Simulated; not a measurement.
# BN (P6_3/mmc): phonons and vibrational spectra, part 2 of 2

Wanted: phonon frequencies of BN (P6_3/mmc) and what follows from them.

DFT PBEsol, scalar-relativistic, plane waves, PAW.

So far. Step 3 (Relaxing to small forces for the phonons): The forces vanish by symmetry and the pressure is 0.005 GPa, within the tolerances set. The cell now holds 9.56 Å³/atom. The relaxed cell has a = 2.504, c = 7.037 Å (conventional setting).

The database entry behind the starting cell differs from later determinations by our own check (about 0.3 % short, minor phase), so it need not match the best structure at ambient conditions.

**4. Linear response at the zone centre**

The zone centre comes first: it holds the modes that light can see, as far as symmetry allows. The response to a homogeneous field gives the Born charges and the dielectric tensor.

Contents of input.yaml:

```yaml
crystal:
  lattice:
    - [2.5043293992, 0.0, 0.0]
    - [-1.2521646996, 2.1688128792, 0.0]
    - [0.0, 0.0, 7.037183396]
  atoms:
    - { symbol: B, position: [0.3333333333, 0.6666666667, 0.25] }
    - { symbol: B, position: [0.6666666667, 0.3333333333, 0.75] }
    - { symbol: "N", position: [0.3333333333, 0.6666666667, 0.75] }
    - { symbol: "N", position: [0.6666666667, 0.3333333333, 0.25] }
kpoints:
  mp_grid: { grid: [9, 9, 4] }
hamiltonian:
  xc: pbesol
scf:
  occupations: { method: fixed }
output:
  eigenvalues: true
phonons:
  method: dfpt
  dielectric: true
  rigid_motions: translations
```

Started as:

```sh
> dft run input.yaml --threads 4 --pin off --max-ram 7168MiB --backend cpu --events-out ev --progress --plain --runs-dir out
```

Numbers of over 12 decimals in the logs are rounded to 6 here.

What it wrote:

```text
[...]
Crystal: 4 atoms, lattice volume = 38.222 Å³
Basis set: ecut = 420 eV, 761 PW (Γ), exchange–correlation on 36×36×96 points (8 copies of the dense FFT grid, shifted against one another)
Bands: 12, of which v1, the nominal top of the filled ones, is band 8 counted from 1 (7 counted from 0)
Symmetry: 24 space group operations
k-points: 95 of 324 (irreducible under 2 space group operations, time reversal used)
[...]
SCF iter   1: F=—  HF=-1067.565211 eV  |F-HF|=—  |Δ(HF+E_count)|=         —  Δρ=8.59e-3  dr2=2.47e-2  ethr=1.77e-3  ⟨swp⟩=5.0  Hψ=5982  notcnv=0  defer=172
[...]
SCF iter   7: F=-1067.558777 eV  HF=-1067.558777 eV  |F-HF|=7.73e-12  |Δ(HF+E_count)|=  9.40e-10  Δρ=9.87e-8  dr2=2.68e-12  ethr=1.00e-12  ⟨swp⟩=7.3  Hψ=6490  notcnv=0
SCF 1 converged in 7 iterations: F = -1067.558777 eV  dr2 = 2.68e-12
[...]
NSCF: frozen V_eff on 4 k-points
DFPT response loops at Γ: preconditioner auto → Resta (q_TF=auto, 2.360 Å⁻¹)  ε∞=3.7 (no band partly filled); β = 1.00, the filter's whole step (`scf.mixing.beta` (0.50) is not read by the response loops at its default; to damp them type it under 1.00, their step now; it binds the ground state too); Broyden in place of MSR1
── the response to a field inside a basis, on 10×10×4 k-points: an SCF that follows is theirs, and a resumed run solves both again ──
Bands: 9, of which v1, the nominal top of the filled ones, is band 8 counted from 1 (7 counted from 0)
k-points: 60 of 400 (irreducible under 8 space group operations)
[...]
Eigensolver: Dense (60 Hₖ)
SCF iter   1: F=—  HF=-1067.563331 eV  |F-HF|=—  |Δ(HF+E_count)|=         —  Δρ=3.89e-4  dr2=8.16e-6  ethr=1.00e-1
[...]
SCF iter   4: F=-1067.563337 eV  HF=-1067.563337 eV  |F-HF|=1.38e-9  |Δ(HF+E_count)|=   8.97e-8  Δρ=5.63e-6  dr2=4.01e-9  ethr=4.33e-9
SCF 1 converged in 4 iterations: F = -1067.563337 eV  dr2 = 4.01e-9
[...]
SCF converged after 7 iterations
Free energy (F): -1067.558777 eV
[...]
Internal energy: -1067.558777 eV  (E = F + TS)
E sigma→0 (E₀):  -1067.558777 eV
Fermi energy:    4.067733 eV
[...]
--- Band table (eV; the first three rows and the last of 95) ---
  k-point 0: bands = [... 4 lower, 2.7589, 2.7589, 2.7787, 2.7787, 8.8244, 13.5516, 15.6075, 15.6075]
  k-point 1: bands = [... 4 lower, 2.7622, 2.7622, 2.7765, 2.7765, 9.4215, 12.6210, 15.6189, 15.6189]
  k-point 2: bands = [... 4 lower, 2.7694, 2.7694, 2.7694, 2.7694, 10.9038, 10.9038, 15.6462, 15.6462]
  k-point 94: bands = [... 4 lower, -1.1697, -1.1697, 2.2190, 2.2190, 10.4713, 10.4713, 15.1341, 15.1341]
--- Phonons (Γ-DFPT): 4 representative perturbations + reference, on 95 of 324 k-points (Σ response iterations 12) ---
  k mesh reduced under 2 symmetry operations, with k and −k counted as one. Each operation leaves every solved perturbation unchanged. A smaller set is not considered because the run solves the response to a homogeneous field
  ASR residual: 7.953e-5 → 0.000e0 eV/Å²; symmetrization residual: 1.499e-6 eV/Å²
  ASR residual per site (eV/Å²): 7.55e-6 7.55e-6 7.95e-5 7.95e-5
  Γ frequencies (cm⁻¹): 0.00 0.00 0.00 33.31 33.31 62.45 754.38 793.56 1361.81 1361.81 1361.96 1361.96
  ε∞ (high-frequency dielectric tensor):
        4.609285     0.000000     0.000000
        0.000000     4.609285     0.000000
        0.000000     0.000000     2.494320
  ε⁰ (static dielectric tensor: ions relaxed, cell fixed):
        6.280386    -0.000000    -0.000000
       -0.000000     6.280386     0.000000
       -0.000000     0.000000     2.802228
  ε⁰ − ε∞ (ionic part):
        1.671101    -0.000000    -0.000000
       -0.000000     1.671101     0.000000
       -0.000000     0.000000     0.307908
  softest optical mode at Γ: 33.31 cm⁻¹; the repairs (sum rule, projections) moved no ω² at Γ by more than (1.41 cm⁻¹)²
  Born effective charges Z* (e; rows j = field, columns β = displacement):
    site 0:
         2.71023    0.00000    0.00000
        -0.00000    2.71023    0.00000
         0.00000    0.00000    0.64438
    site 1:
         2.71023   -0.00000    0.00000
        -0.00000    2.71023    0.00000
         0.00000    0.00000    0.64438
    site 2:
        -2.71023    0.00000    0.00000
         0.00000   -2.71023    0.00000
         0.00000    0.00000   -0.64438
    site 3:
        -2.71023    0.00000    0.00000
         0.00000   -2.71023    0.00000
         0.00000    0.00000   -0.64438
  Z* charge neutrality: 7.228e-4 e pre-enforcement
  solved inside a basis spanned on kpoints, on 10×10×4 k-points, its susceptibility summed on 14×14×4: ε∞ is read to err by 1.5e-2, Z* by 1.2e-2 e (field_mesh: kpoints solves on kpoints); Z* is corrected for what the basis lacks
  optical modes at Γ without the LO–TO term, one row a degenerate level:
      ω (cm⁻¹)  modes    IR ((D/Å)²/amu)
         33.31      2             0.0000
         62.45      1             0.0000
        754.38      1             3.1402
        793.56      1             0.0000
       1361.81      2             0.0000
       1361.96      2           111.0994
  optical modes at Γ + LO–TO along q̂ = [1.0000, 0.0000, 0.0000]:
      ω (cm⁻¹)  modes    IR ((D/Å)²/amu)
         33.31      2             0.0000
         62.45      1             0.0000
        754.38      1             3.1402
        793.56      1             0.0000
       1361.81      2             0.0000
       1361.96      1            55.5497
       1589.79      1            55.5497
  optical modes at Γ + LO–TO along q̂ = [0.0000, 1.0000, 0.0000]:
      ω (cm⁻¹)  modes    IR ((D/Å)²/amu)
         33.31      2             0.0000
         62.45      1             0.0000
        754.38      1             3.1402
        793.56      1             0.0000
       1361.81      2             0.0000
       1361.96      1            55.5497
       1589.79      1            55.5497
  optical modes at Γ + LO–TO along q̂ = [0.0000, 0.0000, 1.0000]:
      ω (cm⁻¹)  modes    IR ((D/Å)²/amu)
         33.31      2             0.0000
         62.45      1             0.0000
        793.56      1             0.0000
        799.59      1             3.1402
       1361.81      2             0.0000
       1361.96      2           111.0994
```

Run time: 24 s. Hardware: 4 threads of Arm Neoverse N1, shared host; peak memory 0.47 GiB.

Reading the cycles: dr2 is the Hartree energy of the density residual (eV), the measure of convergence; HF is the Harris–Foulkes estimate of the energy, which meets the free energy F at convergence.

This step gave:

```
sum-rule residual before enforcement                    : 7.95e-5 eV/Å²
miss of the charge sum rule                             : 7.23e-4 e
estimated error of the dielectric tensor                : 0.01523
estimated error of the Born charges                     : 0.01153 e
point group                                             : 6/mmm
highest optical mode at the zone centre (no LO-TO term) : 1362 cm⁻¹
lowest optical zone-centre mode                         : 33.31 cm⁻¹
mean high-frequency dielectric constant                 : 3.904
largest Born charge (third of the trace)                : 2.022 e
mean static dielectric constant                         : 5.121
top of the zone-centre spectrum with the field          : 1590 cm⁻¹
```

Without the LO-TO term. Patterns of degenerate modes are one choice out of their space. Modes at Γ, with each element's share of the kinetic energy:

```
mode  frequency (cm⁻¹)  symmetry  B %  N %
   1               0.0  acoustic   44   56
   2               0.0  acoustic   44   56
   3               0.0  acoustic   44   56
   4              33.3       E2g   44   56
   5              33.3       E2g   44   56
   6              62.5       B1g   44   56
   7             754.4       A2u   56   44
   8             793.6       B1g   56   44
   9            1361.8       E2g   56   44
  10            1361.8       E2g   56   44
  11            1362.0       E1u   56   44
  12            1362.0       E1u   56   44
```

Displacements in mode 4 (33.3 cm⁻¹), the largest set to 1:
```
B1   0.39 -1.00  0.00
B2  -0.39  1.00  0.00
N3  -0.39  1.00  0.00
N4   0.39 -1.00  0.00
```

Displacements in mode 11 (1362.0 cm⁻¹), the largest set to 1:
```
B1   0.00  1.00  0.00
B2   0.00  1.00  0.00
N3   0.00 -0.77  0.00
N4   0.00 -0.77  0.00
```

Optical modes at the zone centre, without and with the macroscopic field of the longitudinal modes; each column is sorted by frequency, so a row need not hold one and the same mode. Modes with and without the field, by row:

```
rank among optical modes  no field (cm⁻¹)  q along (1, 0, 0) (cm⁻¹)  q along (0, 0, 1) (cm⁻¹)
                       1             33.3                      33.3                      33.3
                       2             33.3                      33.3                      33.3
                       3             62.5                      62.5                      62.5
                       4            754.4                     754.4                     793.6
                       5            793.6                     793.6                     799.6
                       6             1362                      1362                      1362
                       7             1362                      1362                      1362
                       8             1362                      1362                      1362
                       9             1362                      1590                      1362
```

Born charge (rows field, columns displacement) (e), principal values of the symmetric part by kind of site:

```
atom  atoms with these values    low  middle   high   mean
  B1                        2   0.64    2.71   2.71   2.02
  N3                        2  -2.71   -2.71  -0.64  -2.02
```

In full for N3:

```
-2.71  0.00  0.00
 0.00 -2.71  0.00
 0.00  0.00 -0.64
```

High-frequency dielectric tensor:

```
4.61 0.00 0.00
0.00 4.61 0.00
0.00 0.00 2.49
```

Static dielectric tensor (ions relaxed, fixed cell):

```
6.28 0.00 0.00
0.00 6.28 0.00
0.00 0.00 2.80
```

Transverse modes. Lines of the infrared spectrum (strongest = 100):

```
position (cm⁻¹)  lines merged  relative intensity
             33             1                 0.0
             62             1                 0.0
            754             1                 2.8
            794             1                 0.0
           1362             2                 100
```

Before it was imposed, the acoustic sum rule was missed by 8.0e-5 eV/Å² and the charge sum rule by 7.2e-4 e. Small misses are needed for a sound result but don't prove that mesh and cutoff are converged. The lowest optical mode is real, 33.3 cm⁻¹.

**5. The dispersion**

The mesh has a single point along some directions, so zone-edge points there are not solved. Linear response on a 3×3×1 q mesh gives force constants as far as a supercell of that size would, and the tensors from the zone-centre run are typed in so that the long-range dipole term is interpolated apart.

input.yaml, the sections that differ from step 4:

```yaml
phonons:
  method: dfpt
  qmesh: [3, 3, 1]
  temperatures: { t_max: 1000, t_step: 50 }
  qpath:
    path:
      - [[0.0, 0.0, 0.0], [0.5, 0.0, 0.0], [0.33333333, 0.33333333, 0.0], [0.0, 0.0, 0.0], [0.0, 0.0, 0.5], [0.5, 0.0, 0.5], [0.33333333, 0.33333333, 0.5], [0.0, 0.0, 0.5]]
      - [[0.5, 0.0, 0.5], [0.5, 0.0, 0.0]]
      - [[0.33333333, 0.33333333, 0.5], [0.33333333, 0.33333333, 0.0]]
    npoints: 10
  non_analytic_term:
    high_frequency_dielectric_tensor: [[4.6093, 0.0, 0.0], [0.0, 4.6093, 0.0], [0.0, 0.0, 2.4943]]
    born_effective_charges:
      - { species: B, tensor: [[2.7102, 0.0, 0.0], [0.0, 2.7102, 0.0], [0.0, 0.0, 0.6444]] }
      - { species: B, tensor: [[2.7102, 0.0, 0.0], [0.0, 2.7102, 0.0], [0.0, 0.0, 0.6444]] }
      - { species: "N", tensor: [[-2.7102, 0.0, 0.0], [0.0, -2.7102, 0.0], [0.0, 0.0, -0.6444]] }
      - { species: "N", tensor: [[-2.7102, 0.0, 0.0], [0.0, -2.7102, 0.0], [0.0, 0.0, -0.6444]] }
    source: "zone-centre run at this cell"
# crystal, kpoints, hamiltonian, scf, output: as in step 4
```

What it wrote:

```text
Warning: phonons: the dynamical matrix that this run interpolates holds no multipole term above the dipole-dipole one, and a site of this crystal is no centre of inversion, so its interpolated transverse optical and acoustic branches and sound speeds can stay off near Gamma, and the density of states and the thermodynamics with them. What a run solves at a wave vector of phonons.qpoints, Gamma apart, where the deck admits one, is free of this, and under fd what a larger phonons.supercell samples
[...]
Crystal: 4 atoms, lattice volume = 38.222 Å³
Basis set: ecut = 420 eV, 761 PW (Γ), exchange–correlation on 36×36×96 points (8 copies of the dense FFT grid, shifted against one another)
Bands: 12, of which v1, the nominal top of the filled ones, is band 8 counted from 1 (7 counted from 0)
Symmetry: 24 space group operations
k-points: 36 of 324
[...]
SCF iter   1: F=—  HF=-1067.565219 eV  |F-HF|=—  |Δ(HF+E_count)|=         —  Δρ=8.60e-3  dr2=2.47e-2  ethr=1.77e-3  ⟨swp⟩=5.0  Hψ=2252  notcnv=0  defer=66
[...]
SCF iter   7: F=-1067.558777 eV  HF=-1067.558777 eV  |F-HF|=8.19e-12  |Δ(HF+E_count)|=   1.08e-9  Δρ=1.11e-7  dr2=3.17e-12  ethr=1.00e-12  ⟨swp⟩=7.2  Hψ=2449  notcnv=0
SCF 1 converged in 7 iterations: F = -1067.558777 eV  dr2 = 3.17e-12
[...]
DFPT response loops at q = (0, 0, 0) (fractional): preconditioner auto → Resta (q_TF=auto, 2.360 Å⁻¹)  ε∞=3.7 (no band partly filled); β = 1.00, the filter's whole step (`scf.mixing.beta` (0.50) is not read by the response loops at its default; to damp them type it under 1.00, their step now; it binds the ground state too); Broyden in place of MSR1
[...]
SCF converged after 7 iterations
Free energy (F): -1067.558777 eV
[...]
Internal energy: -1067.558777 eV  (E = F + TS)
E sigma→0 (E₀):  -1067.558777 eV
Fermi energy:    4.067733 eV
[...]
--- Band table (eV; the first three rows and the last of 36) ---
  k-point 0: bands = [... 4 lower, 2.7589, 2.7589, 2.7787, 2.7787, 8.8244, 13.5516, 15.6075, 15.6075]
  k-point 1: bands = [... 4 lower, 2.7622, 2.7622, 2.7765, 2.7765, 9.4215, 12.6210, 15.6189, 15.6189]
  k-point 2: bands = [... 4 lower, 2.7694, 2.7694, 2.7694, 2.7694, 10.9038, 10.9038, 15.6462, 15.6462]
  k-point 35: bands = [... 4 lower, -3.0606, -3.0606, 4.0677, 4.0677, 8.6705, 8.6705, 15.8756, 15.8756]
--- Phonons (Γ-DFPT): 4 representative perturbations + reference (Σ response iterations 12) ---
  ASR residual: 8.816e-5 → 0.000e0 eV/Å²; symmetrization residual: 2.906e-6 eV/Å²
  ASR residual per site (eV/Å²): 3.19e-6 3.19e-6 8.82e-5 8.82e-5
[...]
--- Phonons (arbitrary-q DFPT): 3 irreducible q on the 3×3×1 mesh ---
  q = [0.0000, 0.0000, 0.0000] (star 1, of the zone-centre solve; hermiticity 1.40e-7, symmetrization 3.24e-15): -0.00 -0.00 0.00 33.31 33.31 62.45 754.38 793.56 1361.81 1361.81 1361.95 1361.95
  q = [0.0000, 0.3333, 0.0000] (star 6, 6 solved perturbations on 135 of 324 k-point pairs; hermiticity 5.54e-8, symmetrization 3.31e-15): 198.56 201.79 480.10 481.55 670.83 697.42 899.75 900.59 1283.80 1284.34 1422.05 1448.75
  q = [0.3333, 0.3333, 0.0000] (star 2, 4 solved perturbations in 384 linear systems a pass and spin channel, the states on 135 of 324 k-point pairs; hermiticity 2.01e-7, symmetrization 1.15e-7): 311.71 311.71 583.38 583.38 859.02 861.73 1058.78 1058.78 1183.81 1183.81 1275.65 1277.55
  sum rule: each row above includes the acoustic sum rule's correction from the zone centre's row sums; it moved no ω² by more than (1.31 cm⁻¹)²
  mesh force constants: q→R imaginary residual 0.00e0; ASR residual 8.816e-5 → 0.000e0 eV/Å²; symmetrization residual 6.395e-14 eV/Å²
  interpolated dispersion: 94 rows × 12 modes
  density of states and harmonic sums: on the 30×30×9 q-mesh, interpolated from the force constants of a 3×3×1 supercell (with the dipole–dipole term of supplied tensors)
  largest difference from the sums on the solved wave vectors: F 2.48e-2 eV, S 5.24e-5 and C_V 2.59e-5 eV/K
  zero-point energy: 0.612279 eV/cell   skipped modes (ω ≤ 0): 19, of them read as no rigid motion or as one in doubt: 16 (2.370e-2 modes/cell left out, lowest -21.14 cm⁻¹)   left out of the sums: 2.01e-3 of the cell's modes: C_V's classical limit lies that fraction below 3 k_B per atom; for a crystal, a wire or a layer, F and S can be off by more, and a phonons.interpolated_qmesh denser along its periods is the remedy for the sampling
```

Elapsed: 25 s, on 4 threads; peak memory 0.49 GiB.

This step gave:

| Quantity | Value |
| --- | --- |
| sum-rule residual before enforcement | 8.82e-5 eV/Å² |
| lowest mode on the q mesh (acoustic modes at Γ apart) | 33.31 cm⁻¹ |
| highest frequency at a solved wavevector (no LO-TO term at Γ) | 1449 cm⁻¹ |

Frequencies (cm⁻¹) solved at each irreducible wavevector; negative means imaginary. Frequencies by wavevector, by row:

```
q in reciprocal lattice units  star  mode 1  mode 2  mode 3  mode 4  mode 10  mode 11  mode 12
                        0 0 0     1       0       0       0    33.3     1362     1362     1362
                   0 0.3333 0     6   198.6   201.8   480.1   481.6     1284     1422     1449
              0.3333 0.3333 0     2   311.7   311.7   583.4   583.4     1184     1276     1278
```

Symmetry leaves 3 wavevectors to solve. The lowest mode among them, the acoustic zeros apart, lies at Γ and is real, 33.3 cm⁻¹.

**6. Results**

* space group after relaxation (within 0.01 Å): P6_3/mmc
* volume per atom: 9.56 Å³
* gap on the k-mesh: 4.38 eV
* highest optical mode at the zone centre (no LO-TO term): 1362 cm⁻¹
* top of the zone-centre spectrum with the field: 1590 cm⁻¹
* lowest optical zone-centre mode: 33.3 cm⁻¹
* mean high-frequency dielectric constant: 3.90
* mean static dielectric constant: 5.12
* largest Born charge (third of the trace): 2.02 e
* lowest mode on the q mesh (acoustic modes at Γ apart): 33.3 cm⁻¹
* imaginary modes on the 3×3×1 q mesh: none

**Reading.** The structure is a minimum as far as tested: no mode is imaginary at the 3 irreducible wavevectors of the 3×3×1 mesh, and the softest away from the acoustic zeros lies at 33 cm⁻¹. Without the field, the optical modes at Γ span 33 to 1362 cm⁻¹. With the macroscopic field of the longitudinal modes the top of the zone-centre spectrum lies at 1590 cm⁻¹, against 1362 cm⁻¹ without it. Lattice motion raises the mean dielectric constant from 3.904 to 5.121. The strongest infrared line is at 1362 cm⁻¹. The q mesh is too sparse to interpolate, so only the solved wavevectors are given. The program warns that the interpolation holds no quadrupole term, so branches close to Γ can be off in this crystal. These are harmonic frequencies at zero temperature: anharmonic shifts, linewidths and thermal expansion are left out.

Comparison with the measured values:

| quantity | measured | PBEsol, PAW |
| --- | --- | --- |
| lattice constant a (Å) | 2.5069 | 2.504 (-0.1 %) |
| lattice constant c (Å) | 6.6706 | 7.037 (+5.5 %) |
| Raman mode, E2g low-frequency … (cm⁻¹) | 52.5 | 33 (-36.6 %) |
| Raman mode, E2g high-frequency in-plane … (cm⁻¹) | 1366 | 1362 (-0.3 %) |

Measured values from arxiv:2307.07533 (2023) and arxiv:1705.01298 (2017).

Verdict: The lattice constant a is off by -0.1 %: good agreement. The lattice constant c is off by +5.5 %: a clear miss. The Raman mode is off by -36.6 %: a clear miss. The Raman mode is off by -0.3 %: good agreement. The grades are ours: good and fair within 0.7 and 1.5 % for the lattice constant a, 0.8 and 2 % for the lattice constant c and 3 and 7 % for the Raman mode. Zero-point motion and thermal expansion (measured at up to 300 K) are not in the computed lattice constants and Raman mode.

[Logs are printed without paths, hosts, clocks, repeated set-up lines and the standing remarks that a program may print on its own settings, such as how far it seeks lower states.]

[Hosts, paths, dates, database ids (printed as entryN), source tags and the programs' standing remarks are cut or masked in the printed files.]
